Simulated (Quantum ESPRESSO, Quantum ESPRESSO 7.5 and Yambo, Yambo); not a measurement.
## A GW chain in Yambo: PbI2 (P-3m1)

How does a plane-wave GW calculation on PbI2 (P-3m1) run from the first input to the gap?

Method: PBE and many-body steps on it, plane waves, in Quantum ESPRESSO 7.5 and Yambo 5.3.0.

Report form: the programs' logs are mostly left out.

## (1) Starting point

It takes space group P-3m1 (No. 164, trigonal). The conventional cell has a = 4.555 Å, b = 4.555 Å, c = 6.977 Å, α = 90.00°, β = 90.00°, γ = 120.00°. Pb has 6 I at 3.21 Å nearest. Nearest to I lie 3 Pb at 3.21 Å. Farther neighbours and most contacts between anions are not listed.

The cell and positions come from the Crystallography Open Database and are kept as given unless a step says otherwise. Spin-orbit coupling is left out unless a step names it.

## (2) Ground state

This step: Quantum ESPRESSO 7.5; DFT, PBE, plane waves, norm-conserving pseudopotentials.

The ground-state density comes first.

pw.in

```
&control
  calculation = 'scf'
  prefix = 'x'
  outdir = 'o'
  pseudo_dir = 'pseudo'
/
&system
  ibrav = 0
  nat = 3
  ntyp = 2
  ecutwfc = 76.0
  nbnd = 41
  force_symmorphic = .true.
/
&electrons
  conv_thr = 1e-10
  electron_maxstep = 80
  mixing_beta = 0.5
/
ATOMIC_SPECIES
  Pb 207.2 Pb.upf
  I 126.9 I.upf
CELL_PARAMETERS angstrom
  4.5550000000 0.0000000000 0.0000000000
  -2.2775000000 3.9447457142 0.0000000000
  0.0000000000 0.0000000000 6.9770000000
ATOMIC_POSITIONS crystal
  Pb 0.0000000000 0.0000000000 0.0000000000
  I 0.3333333333 0.6666666667 0.2650000000
  I 0.6666666667 0.3333333333 0.7350000000
K_POINTS automatic
  6 6 4 0 0 0
```

Launch:

```bash
> OMP_NUM_THREADS=1 mpirun -n 4 pw.x -nk 4 -in pw.in > pw.out
```

Wall time 35 s (4 MPI ranks of Arm Neoverse V2, shared host); peak memory 0.6 GiB; 2.3 min of CPU time.

This step gave:

* total energy: -22726.6861 eV
* gap: 2.224 eV
* k of the valence top: 0, 0, -0.5
* k of the conduction bottom: 0, 0, -0.5
* least direct gap: 2.224 eV

The gap is direct, at (0.000, 0.000, -0.500).

## (3) Bands along the symmetry lines

The cheap functional maps the bands first; the places of the edges decide which points the dearer methods must see.

pw.in

```
&control
  calculation = 'bands'
  prefix = 'x'
  outdir = 'o'
  pseudo_dir = 'pseudo'
/
&system
  ibrav = 0
  nat = 3
  ntyp = 2
  ecutwfc = 76.0
  nbnd = 42
  force_symmorphic = .true.
/
&electrons
  conv_thr = 1e-9
  electron_maxstep = 80
  diago_full_acc = .true.
  diago_thr_init = 5e-6
/
ATOMIC_SPECIES
  Pb 207.2 Pb.upf
  I 126.9 I.upf
CELL_PARAMETERS angstrom
  4.5550000000 0.0000000000 0.0000000000
  -2.2775000000 3.9447457142 0.0000000000
  0.0000000000 0.0000000000 6.9770000000
ATOMIC_POSITIONS crystal
  Pb 0.0000000000 0.0000000000 0.0000000000
  I 0.3333333333 0.6666666667 0.2650000000
  I 0.6666666667 0.3333333333 0.7350000000
K_POINTS crystal
  75
  0.00000000 0.00000000 0.00000000 1
  0.06250000 0.00000000 0.00000000 1
  0.12500000 0.00000000 0.00000000 1
  0.18750000 0.00000000 0.00000000 1
  0.25000000 0.00000000 0.00000000 1
  0.31250000 0.00000000 0.00000000 1
  0.37500000 0.00000000 0.00000000 1
  0.43750000 0.00000000 0.00000000 1
  0.50000000 0.00000000 0.00000000 1
  0.47916667 0.04166667 0.00000000 1
  0.45833333 0.08333333 0.00000000 1
  0.43750000 0.12500000 0.00000000 1
  0.41666666 0.16666666 0.00000000 1
  0.39583333 0.20833333 0.00000000 1
  0.37500000 0.25000000 0.00000000 1
  0.35416666 0.29166666 0.00000000 1
  0.33333333 0.33333333 0.00000000 1
  0.29166666 0.29166666 0.00000000 1
  0.25000000 0.25000000 0.00000000 1
  0.20833333 0.20833333 0.00000000 1
  0.16666666 0.16666666 0.00000000 1
  0.12500000 0.12500000 0.00000000 1
  0.08333333 0.08333333 0.00000000 1
  0.04166667 0.04166667 0.00000000 1
  0.00000000 0.00000000 0.00000000 1
  0.00000000 0.00000000 0.06250000 1
  0.00000000 0.00000000 0.12500000 1
  0.00000000 0.00000000 0.18750000 1
  0.00000000 0.00000000 0.25000000 1
  0.00000000 0.00000000 0.31250000 1
  0.00000000 0.00000000 0.37500000 1
  0.00000000 0.00000000 0.43750000 1
  0.00000000 0.00000000 0.50000000 1
  0.06250000 0.00000000 0.50000000 1
  0.12500000 0.00000000 0.50000000 1
  0.18750000 0.00000000 0.50000000 1
  0.25000000 0.00000000 0.50000000 1
  0.31250000 0.00000000 0.50000000 1
  0.37500000 0.00000000 0.50000000 1
  0.43750000 0.00000000 0.50000000 1
  0.50000000 0.00000000 0.50000000 1
  0.47916667 0.04166667 0.50000000 1
  0.45833333 0.08333333 0.50000000 1
  0.43750000 0.12500000 0.50000000 1
  0.41666666 0.16666666 0.50000000 1
  0.39583333 0.20833333 0.50000000 1
  0.37500000 0.25000000 0.50000000 1
  0.35416666 0.29166666 0.50000000 1
  0.33333333 0.33333333 0.50000000 1
  0.29166666 0.29166666 0.50000000 1
  0.25000000 0.25000000 0.50000000 1
  0.20833333 0.20833333 0.50000000 1
  0.16666666 0.16666666 0.50000000 1
  0.12500000 0.12500000 0.50000000 1
  0.08333333 0.08333333 0.50000000 1
  0.04166667 0.04166667 0.50000000 1
  0.00000000 0.00000000 0.50000000 1
  0.50000000 0.00000000 0.50000000 1
  0.50000000 0.00000000 0.43750000 1
  0.50000000 0.00000000 0.37500000 1
  0.50000000 0.00000000 0.31250000 1
  0.50000000 0.00000000 0.25000000 1
  0.50000000 0.00000000 0.18750000 1
  0.50000000 0.00000000 0.12500000 1
  0.50000000 0.00000000 0.06250000 1
  0.50000000 -0.00000000 0.00000000 1
  0.33333333 0.33333333 0.50000000 1
  0.33333333 0.33333333 0.43750000 1
  0.33333333 0.33333333 0.37500000 1
  0.33333333 0.33333333 0.31250000 1
  0.33333333 0.33333333 0.25000000 1
  0.33333333 0.33333333 0.18750000 1
  0.33333333 0.33333333 0.12500000 1
  0.33333333 0.33333333 0.06250000 1
  0.33333333 0.33333333 0.00000000 1
```

It took 24 s on 4 MPI ranks; peak memory 0.43 GiB.

Numbers from this step:

- gap: 2.224 eV
- k of the valence top: 0, 0, 0.5
- k of the conduction bottom: 0, 0, 0.5
- least direct gap: 2.224 eV

The gap is 2.224 eV, as in the run before at this level.

Electronic bands along the path, in eV, zero at the top of the highest filled band:

| point | band 33 | band 34 | band 35 | band 36 | band 37 | band 38 | band 39 | band 40 |
| --- | --- | --- | --- | --- | --- | --- | --- | --- |
| Γ | -1.02 | -0.93 | -0.93 | -0.71 | 2.47 | 3.37 | 3.37 | 6.41 |
| halfway | -1.71 | -0.76 | -0.73 | -0.23 | 2.84 | 3.64 | 3.75 | 5.87 |
| M | -2.09 | -1.57 | -0.78 | -0.38 | 2.88 | 3.71 | 4.75 | 5.10 |
| halfway | -2.30 | -1.50 | -1.30 | -0.50 | 3.61 | 3.97 | 4.69 | 5.57 |
| K | -2.32 | -1.62 | -1.62 | -0.69 | 4.32 | 4.32 | 4.59 | 6.44 |
| halfway | -1.38 | -1.31 | -0.73 | -0.27 | 3.34 | 3.53 | 3.86 | 6.16 |
| Γ | -1.02 | -0.93 | -0.93 | -0.71 | 2.47 | 3.37 | 3.37 | 6.41 |
| halfway | -1.11 | -0.82 | -0.82 | -0.27 | 2.35 | 3.27 | 3.27 | 6.54 |
| A | -1.16 | -0.76 | -0.76 | 0.00 | 2.22 | 3.18 | 3.18 | 6.44 |
| halfway | -1.55 | -1.35 | -0.97 | -0.44 | 3.16 | 3.78 | 4.02 | 6.09 |
| L | -1.73 | -1.34 | -1.14 | -0.66 | 3.25 | 3.76 | 4.16 | 5.83 |
| halfway | -2.20 | -0.93 | -0.85 | -0.39 | 3.38 | 3.69 | 3.98 | 6.37 |
| H | -2.67 | -0.77 | -0.77 | -0.09 | 3.38 | 3.38 | 4.18 | 7.08 |
| halfway | -1.77 | -1.18 | -1.07 | -0.21 | 3.18 | 3.89 | 4.06 | 6.18 |
| A | -1.16 | -0.76 | -0.76 | 0.00 | 2.22 | 3.18 | 3.18 | 6.44 |
| jump to L | -1.73 | -1.34 | -1.14 | -0.66 | 3.25 | 3.76 | 4.16 | 5.83 |
| halfway | -2.00 | -1.13 | -0.95 | -0.74 | 3.11 | 3.93 | 4.18 | 5.45 |
| M | -2.09 | -1.57 | -0.78 | -0.38 | 2.88 | 3.71 | 4.75 | 5.10 |
| jump to H | -2.67 | -0.77 | -0.77 | -0.09 | 3.38 | 3.38 | 4.18 | 7.08 |
| halfway | -2.52 | -1.16 | -1.16 | -0.38 | 3.84 | 3.84 | 4.39 | 6.67 |
| K | -2.32 | -1.62 | -1.62 | -0.69 | 4.32 | 4.32 | 4.59 | 6.44 |

## (4) Empty states on the mesh, 3×3×2 mesh, 220 bands

The sums over transitions need many empty states on a uniform mesh; this step solves for them.

pw.in

```
&control
  calculation = 'nscf'
  prefix = 'x'
  outdir = 'o'
  pseudo_dir = 'pseudo'
/
&system
  ibrav = 0
  nat = 3
  ntyp = 2
  ecutwfc = 76.0
  nbnd = 220
  force_symmorphic = .true.
/
&electrons
  conv_thr = 1e-9
  electron_maxstep = 80
  diago_full_acc = .true.
  diago_thr_init = 5e-6
/
ATOMIC_SPECIES
  Pb 207.2 Pb.upf
  I 126.9 I.upf
CELL_PARAMETERS angstrom
  4.5550000000 0.0000000000 0.0000000000
  -2.2775000000 3.9447457142 0.0000000000
  0.0000000000 0.0000000000 6.9770000000
ATOMIC_POSITIONS crystal
  Pb 0.0000000000 0.0000000000 0.0000000000
  I 0.3333333333 0.6666666667 0.2650000000
  I 0.6666666667 0.3333333333 0.7350000000
K_POINTS automatic
  3 3 2 0 0 0
```

Run time: 50 s. Hardware: 4 MPI ranks; peak memory 0.96 GiB.

Numbers from this step:

| Quantity | Value |
| --- | --- |
| gap | 2.224 eV |
| k of the valence top | 0, 0, -0.5 |
| k of the conduction bottom | 0, 0, -0.5 |
| least direct gap | 2.224 eV |
| k points computed | 6 |
| lowest point of the top converged band, above the valence top | 67.0337 eV |

On this mesh the gap is 2.224 eV.

## (5) Conversion and set-up

This step: Yambo 5.3.0; conversion and set-up on PBE, plane waves, norm-conserving pseudopotentials.

The states are converted to the many-body program's format and the q mesh is built.

Launch:

```bash
> (cd o/x.save; p2y > p2y.log; mv SAVE ../..); yambo > setup.log
```

## (6) Screening and self-energy, 3×3×2 mesh, 220 bands, screening to 129.3 eV

Now the one-shot GW correction: screening in the RPA, then the self-energy of the levels asked for.

This step: G0W0 on PBE, plane waves, norm-conserving pseudopotentials.

gw1.in

```
HF_and_locXC
gw0
dyson
ppa
em1d
rim_cut
RandQpts= 1000000
RandGvec= 1 RL
EXXRLvcs= 76 Ry
VXCRLvcs= 304 Ry
Chimod= "HARTREE"
% BndsRnXp
 1 | 220 |
%
NGsBlkXp= 9.5 Ry
% LongDrXp
 1 | 1 | 1 |
%
% GbndRnge
 1 | 220 |
%
DysSolver= "n"
ExtendOut
PPAPntXp= 27.21138 eV
% QPkrange
 2 | 2 | 35 | 38 |
 1 | 1 | 35 | 38 |
%
```

Launch:

```bash
> OMP_NUM_THREADS=1 mpirun -n 4 yambo -F gw1.in -J gw1 -C gw1 > gw1.log
```

This step gave:

```yaml
g0w0_gap_on_the_points_computed: 3.052 eV
starting_gap_on_the_mesh: 2.224 eV
k_of_the_valence_top: 0, 0, -0.5
k_of_the_conduction_bottom: 0, 0, -0.5
least_direct_g0w0_gap_on_the_computed_points: 3.052 eV
z_at_the_valence_top: 0.8041
z_at_the_conduction_bottom: 0.8246
```

The gap on the mesh goes from 2.22 eV to 3.05 eV, a correction of +0.83 eV.

Limits: finite bands, cutoff and mesh; no spin-orbit coupling; coarse k mesh. v1 is the top filled band, c1 the lowest empty one. Levels before and after the correction, in eV, zero at the valence-band top of each column:

|  | conduction bottom | valence top |
| --- | --- | --- |
| Kohn-Sham | 2.22 | 0.00 |
| G0W0 | 3.05 | 0.00 |

|  | level | energy (eV) |
| --- | --- | --- |
| Kohn-Sham | (0 0 -0.5) v2 | -0.757 |
| Kohn-Sham | (0 0 -0.5) v1 | 0.000 |
| Kohn-Sham | (0 0 -0.5) c1 | 2.224 |
| Kohn-Sham | (0 0 -0.5) c2 | 3.181 |
| G0W0 | (0 0 -0.5) v2 | -0.939 |
| G0W0 | (0 0 -0.5) v1 | 0.000 |
| G0W0 | (0 0 -0.5) c1 | 3.052 |
| G0W0 | (0 0 -0.5) c2 | 4.136 |

## (7) Where the time went

Times are wall times on the hardware named with each run, good to a factor of about two.

| step | time | memory (GiB) |
| --- | --- | --- |
| ground state | 35 s | 0.6 |
| bands along the symmetry lines | 24 s | 0.43 |
| empty states on the mesh | 50 s | 0.96 |

## (8) What came out

| Item | Value |
| --- | --- |
| PBE gap | 2.22 eV, direct |
| G0W0 gap on the mesh | 3.05 eV |
| GW settings | 3×3×2 mesh, 220 bands, screening to 129.3 eV, Godby-Needs plasmon pole |
| known limits | not at the basis limit; no spin-orbit coupling; coarse k mesh |

**Reading.** G0W0 moves the gap on the mesh from 2.22 eV to 3.05 eV (+0.83 eV), with Z of 0.80 and 0.82 at the edges. Only 2 of the mesh's irreducible points were corrected, so a valley elsewhere could overtake. The dearest step here is «screening and self-energy». Bands and cutoff are finite, so the gap is not at the basis limit. The miss can reach some tenths of an eV and take either sign; the mesh is an error of its own. In the G0W0 run levels were corrected at 2 k points alone, so a gap called «on the mesh» is the least over those, and an edge elsewhere would be missed. The 3×3×2 mesh is coarse for this cell, which bears on the long-range parts of exchange and screening. Where an edge is built on 6p states of lead, bismuth or thallium, scalar-relativistic gaps usually stand too wide, by a few tenths to over one eV. The many-body steps are scalar-relativistic: spin-orbit coupling is not in them.

[Paths, hosts, dates, memory and timing lines, banners, echoed tables and standing remarks are left out of the program output.]

[Logs are printed without paths, hosts, clocks, repeated set-up lines and the standing remarks that a program may print on its own settings, such as how far it seeks lower states.]

[Runs of the session that timed out or met a known fault of the program may be left out.]

[Hosts, paths, dates, database ids (printed as entryN), source tags and the programs' standing remarks are cut or masked in the printed files.]
